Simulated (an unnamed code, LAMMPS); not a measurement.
# Glassy 67SiO2-13Li2O-10Na2O-10SrO (mol %) (113 atoms): cost and accuracy of settings

Aim: see how far forces, energy, pressure and gap of glassy 67SiO2-13Li2O-10Na2O-10SrO (mol %) (113 atoms) move when the settings change, and what each change costs. A setting counts as converged where the r.m.s. difference of forces stays under 1 % of the r.m.s. force.

Main program and level: unnamed code; Kohn-Sham DFT, PBE, PAW (set soft_2), plane waves.

Most raw output is cut from this account.

## (1) Starting point

The cell holds 113 atoms: 26 Si, 10 Li, 8 Na, 4 Sr and 65 O. Cell: a = 11.474 Å, b = 11.474 Å, c = 11.474 Å, α = 90.0°, β = 90.0°, γ = 90.0°. 113 atoms (26 Si, 10 Li, 8 Na, 4 Sr, 65 O) placed at random at 2.59 g/cm³, melted at 4000 K for 10 ps at fixed volume with the Morse and Coulomb pair potential with partial charges (Pedone, Malavasi, Menziani, Cormack and Segre, J. Phys. Chem. B 110, 11780 (2006)). Quenched from 4000 K to 300 K at 25 K/ps and fixed volume, held 10 ps at zero pressure.

Before any run, some limits are plain. The quench rate of 25 K/ps is many orders above laboratory rates, so the cell is likely richer in defects and strain than a real sample. The network of bonds at the start is that of the classical potential that made the cell, and needn't be the one that DFT or experiment would give. Only the Γ point is sampled, in a cell whose shortest periodic width is 11 Å.

## (2) Making the structure

A classical potential supplies the starting structure, since it reaches far longer times than DFT.

This step: classical MD, Morse and Coulomb pair potential with partial charges (Pedone, Malavasi, Menziani, Cormack and Segre, J. Phys. Chem. B 110, 11780 (2006)) (LAMMPS 22 Jul 2025 - Update 4).

The input, in.lmp:

```
# melt-quench of Si26Li10Na8Sr4O65
units metal
atom_style charge
boundary p p p
region box block 0 11.5073 0 11.5073 0 11.5073
create_box 5 box
mass 1 28.0850   # Si
mass 2 6.9400   # Li
mass 3 22.9898   # Na
mass 4 87.6200   # Sr
mass 5 15.9990   # O
create_atoms 1 random 26 655107 NULL overlap 1.5 maxtry 2000
create_atoms 2 random 10 655114 NULL overlap 1.5 maxtry 2000
create_atoms 3 random 8 655121 NULL overlap 1.5 maxtry 2000
create_atoms 4 random 4 655128 NULL overlap 1.5 maxtry 2000
create_atoms 5 random 65 655135 NULL overlap 1.5 maxtry 2000
pair_style hybrid/overlay pedone 5.5 coul/long 8.0
pair_coeff * * coul/long
pair_coeff 1 5 pedone 0.340554 2.006700 2.100000 1   # Si-O
pair_coeff 2 5 pedone 0.001114 3.429506 2.681360 1   # Li-O
pair_coeff 3 5 pedone 0.023363 1.763867 3.006315 5   # Na-O
pair_coeff 4 5 pedone 0.019623 1.886000 3.328330 3   # Sr-O
pair_coeff 5 5 pedone 0.042395 1.379316 3.618701 22   # O-O
set type 1 charge 2.4
set type 2 charge 0.6
set type 3 charge 0.6
set type 4 charge 1.2
set type 5 charge -1.2
kspace_style pppm 1.0e-4
neigh_modify delay 0 every 1 check yes
thermo_style custom step time temp pe press density
thermo_modify norm yes
timestep 0.002
thermo 100
# [... 15 lines left out ...]
fix md all nvt temp 4000 300 0.2
run 74000 post no
unfix md
thermo 1666
fix md all npt temp 300 300 0.2 iso 0 0 2
run 5000 post no
unfix md
write_dump all custom glass.dump id type xs ys zs modify sort id
```

Launch:

```console
$ lmp -in in.lmp -log none -nocite
```

## (3) Plane-wave single point

The first run fixes the reference, at a cutoff of 420 eV.

The input, input.yaml:

```yaml
crystal:
  lattice:
    - [11.47424, 0.0, 0.0]
    - [0.0, 11.47424, 0.0]
    - [0.0, 0.0, 11.47424]
  atoms:
    - { symbol: Si, position: [0.207, 0.48364, 0.1234] }
    - { symbol: Si, position: [0.75251, 0.7774, 0.46974] }
    - { symbol: Si, position: [0.05329, 0.24248, 0.81756] }
    - { symbol: Si, position: [0.1718, 0.83606, 0.33171] }
    - { symbol: Si, position: [0.29516, 0.33169, 0.72052] }
    - { symbol: Si, position: [0.82319, 0.5283, 0.18689] }
    - { symbol: Si, position: [0.22508, 0.18086, 0.50032] }
    - { symbol: Si, position: [0.43228, 0.06717, 0.94825] }
    - { symbol: Si, position: [0.98233, 0.90604, 0.51739] }
    - { symbol: Si, position: [0.24722, 0.58884, 0.68634] }
    - { symbol: Si, position: [0.19126, 0.05078, 0.18219] }
    - { symbol: Si, position: [0.6831, 0.04202, 0.83556] }
    - { symbol: Si, position: [0.85196, 0.12415, 0.43143] }
    - { symbol: Si, position: [0.42941, 0.00976, 0.43644] }
    - { symbol: Si, position: [0.622, 0.15165, 0.58633] }
    - { symbol: Si, position: [0.9736, 0.43935, 0.99128] }
    - { symbol: Si, position: [0.19877, 0.4397, 0.39244] }
    - { symbol: Si, position: [0.55603, 0.38474, 0.7193] }
    - { symbol: Si, position: [0.7571, 0.93061, 0.253] }
    - { symbol: Si, position: [0.68503, 0.78825, 0.72964] }
    - { symbol: Si, position: [0.96992, 0.77242, 0.16076] }
    - { symbol: Si, position: [0.45393, 0.69067, 0.84394] }
    - { symbol: Si, position: [0.50933, 0.92132, 0.17732] }
    - { symbol: Si, position: [0.73271, 0.49346, 0.44791] }
    - { symbol: Si, position: [0.36088, 0.25974, 0.12342] }
    - { symbol: Si, position: [0.36576, 0.74766, 0.48492] }
    - { symbol: Li, position: [0.8788, 0.29524, 0.58246] }
    - { symbol: Li, position: [0.0038, 0.06765, 0.67669] }
    - { symbol: Li, position: [0.57351, 0.63804, 0.58198] }
    - { symbol: Li, position: [0.78075, 0.27619, 0.81807] }
    - { symbol: Li, position: [0.56962, 0.67586, 0.08775] }
    - { symbol: Li, position: [0.18203, 0.01019, 0.88909] }
    - { symbol: Li, position: [0.80022, 0.5227, 0.77421] }
    - { symbol: Li, position: [0.65066, 0.48741, 0.96166] }
    - { symbol: Li, position: [0.94642, 0.4083, 0.41536] }
    - { symbol: Li, position: [0.4748, 0.50141, 0.49512] }
    - { symbol: Na, position: [0.03134, 0.29938, 0.25158] }
    - { symbol: Na, position: [0.98544, 0.47633, 0.67366] }
    - { symbol: Na, position: [0.45207, 0.31513, 0.42088] }
    - { symbol: Na, position: [0.41697, 0.44428, 0.93423] }
    - { symbol: Na, position: [0.04983, 0.66752, 0.52537] }
    - { symbol: Na, position: [0.64447, 0.28724, 0.24678] }
    - { symbol: Na, position: [0.17739, 0.95523, 0.69297] }
    - { symbol: Na, position: [0.45344, 0.95433, 0.7122] }
    - { symbol: Sr, position: [0.96467, 0.72995, 0.82383] }
    - { symbol: Sr, position: [0.27402, 0.79518, 0.05784] }
    - { symbol: Sr, position: [0.95888, 0.06098, 0.02431] }
    - { symbol: Sr, position: [0.48089, 0.57447, 0.26342] }
    - { symbol: O, position: [0.41708, 0.19451, 0.0068] }
    - { symbol: O, position: [0.79614, 0.0533, 0.31189] }
    - { symbol: O, position: [0.88768, 0.4323, 0.10953] }
    - { symbol: O, position: [0.05989, 0.10479, 0.8276] }
    - { symbol: O, position: [0.53847, 0.50184, 0.65097] }
    - { symbol: O, position: [0.09165, 0.488, 0.46033] }
    - { symbol: O, position: [0.19092, 0.289, 0.41837] }
    - { symbol: O, position: [0.52955, 0.62047, 0.93304] }
    - { symbol: O, position: [0.91719, 0.50764, 0.89255] }
    - { symbol: O, position: [0.42642, 0.34337, 0.76517] }
    - { symbol: O, position: [0.55041, 0.74319, 0.74454] }
    - { symbol: O, position: [0.33815, 0.61582, 0.79877] }
    - { symbol: O, position: [0.61124, 0.442, 0.41051] }
    - { symbol: O, position: [0.52709, 0.07671, 0.52142] }
    - { symbol: O, position: [0.80243, 0.44612, 0.55505] }
    - { symbol: O, position: [0.65149, 0.93815, 0.1625] }
    - { symbol: O, position: [0.17618, 0.45876, 0.25656] }
    - { symbol: O, position: [0.87622, 0.87228, 0.19428] }
    - { symbol: O, position: [0.89265, 0.65263, 0.17642] }
    - { symbol: O, position: [0.77833, 0.10921, 0.90318] }
    - { symbol: O, position: [0.45503, 0.31, 0.20269] }
    - { symbol: O, position: [0.6905, 0.5513, 0.13926] }
    - { symbol: O, position: [0.18675, 0.99624, 0.0543] }
    - { symbol: O, position: [0.91461, 0.23844, 0.41728] }
    - { symbol: O, position: [0.26652, 0.35925, 0.0811] }
    - { symbol: O, position: [0.09042, 0.48808, 0.0445] }
    - { symbol: O, position: [0.91174, 0.02297, 0.49898] }
    - { symbol: O, position: [0.22631, 0.94983, 0.2727] }
    - { symbol: O, position: [0.44107, 0.97925, 0.06981] }
    - { symbol: O, position: [0.57974, 0.27989, 0.62319] }
    [... 29 atom lines left out ...]
    - { symbol: O, position: [0.28998, 0.5883, 0.10716] }
    - { symbol: O, position: [0.72853, 0.63716, 0.45919] }
    - { symbol: O, position: [0.71244, 0.90172, 0.80265] }
    - { symbol: O, position: [0.55831, 0.05063, 0.89124] }
    - { symbol: O, position: [0.00946, 0.78958, 0.03633] }
    - { symbol: O, position: [0.40048, 0.80624, 0.88542] }
kpoints:
  mp_grid: { grid: [1, 1, 1] }
hamiltonian:
  xc: pbe
scf:
  occupations: { method: fixed }
output:
  forces: true
  stress: true
  populations: true
  dos:
    method: { smearing: { sigma: 0.08 } }
    de: 0.1
    projected: { site_lists: { Li: [Li], Na: [Na], O: [O], Si: [Si], Sr: [Sr] } }
  eigenvalues: true
  write_density: true
  write_potential: true
  volumetric_format: npy
  elf: true
```

Launch:

```console
$ dft run input.yaml --threads 8 --pin off --max-ram 15872MiB --backend cpu --events-out ev --progress --plain --runs-dir out
```

Run time: 12 s. Hardware: 8 threads of Intel Xeon Platinum 8488C (Sapphire Rapids), shared host; peak memory 2.2 GiB; 76 s of CPU time.

The run gave:

| Quantity | Value |
| --- | --- |
| free energy | -81649.2191 eV |
| free energy per atom | -722.5595 eV/atom |
| SCF cycles | 9 |
| pressure | 5.494 GPa |
| r.m.s. force component | 1.356 eV/Å |
| longest force | 5.631 eV/Å |
| Fermi energy | 4.055 eV |
| gap (highest filled to lowest empty level) | 2.92 eV |
| spilling of the projection | 0.0119 |

The r.m.s. force component of 1.4 eV/Å and the pressure of 5.5 GPa set the scale for the differences below.

## (4) R2SCAN+rVV10 (500 eV)

The model changes to r2SCAN+rVV10: the semilocal functional is swapped along with the treatment of dispersion, so the differences belong to both. Besides, the cutoff goes from 420 to 500 eV.

This step: Kohn-Sham DFT, r2SCAN+rVV10, PAW (set soft_2), plane waves (unnamed code).

input.yaml, the sections that differ from step 3:

```yaml
hamiltonian:
  xc: r2scan
  dispersion: rvv10
output:
  forces: true
  stress: true
  populations: true
  dos:
    method: { smearing: { sigma: 0.15 } }
    de: 0.1
    projected: { site_lists: { Li: [Li], Na: [Na], O: [O], Si: [Si], Sr: [Sr] } }
  eigenvalues: true
# crystal, kpoints, scf: as in step 3
```

The job ended after 67 s (8 threads; peak memory 5.6 GiB; 8.5 min of CPU time).

Keys that differ from the reference: hamiltonian.dispersion = "rvv10" and hamiltonian.xc = "r2scan".

Forces differ from the reference by 136 meV/Å r.m.s., 10 % of their size; the pressure by -4.7 GPa and the gap by +0.34 eV. It took 67 s and 9 cycles; the reference's time can't be set against it, since the two runs asked for unlike analyses.

## (5) Support functions medium

The cell is solved in localised support functions. Besides, the program derives a nominal cutoff of 464 eV for this run, against the reference's 420.

This step: Kohn-Sham DFT, PBE, PAW (set soft_2), localised support functions (medium) (unnamed code).

input.yaml, the sections that differ from step 4:

```yaml
hamiltonian:
  xc: pbe
scf:
  occupations: { method: fixed }
  eigensolver: { kind: { support_functions: { accuracy: medium } } }
  max_iter: 150
output:
  forces: true
  stress: true
  populations: true
  dos:
    method: { smearing: { sigma: 0.08 } }
    de: 0.1
    projected: { site_lists: { Li: [Li], Na: [Na], O: [O], Si: [Si], Sr: [Sr] } }
  eigenvalues: true
# crystal, kpoints: as in step 4
```

Run time: 89 s. Hardware: 8 threads; peak memory 4.5 GiB; 11 min of CPU time.

The program notes that the band table was not solved further than the SCF left it and it switched symmetry off.

Keys that differ from the reference: support_functions.accuracy = "medium" and scf.max_iter = 150.

Forces differ from the reference by 0.55 meV/Å r.m.s., 0.041 % of their size, well within a tolerance of 1 %; the energy by -4.6 meV/atom. It took 89 s and 15 cycles; the reference's time can't be set against it, since the two runs asked for unlike analyses.

[end of part 1 of 3]

[Logs are printed without paths, hosts, clocks, repeated set-up lines and the standing remarks that a program may print on its own settings, such as how far it seeks lower states.]

[Hosts, paths, dates, database ids (printed as entryN), source tags and the programs' standing remarks are cut or masked in the printed files.]
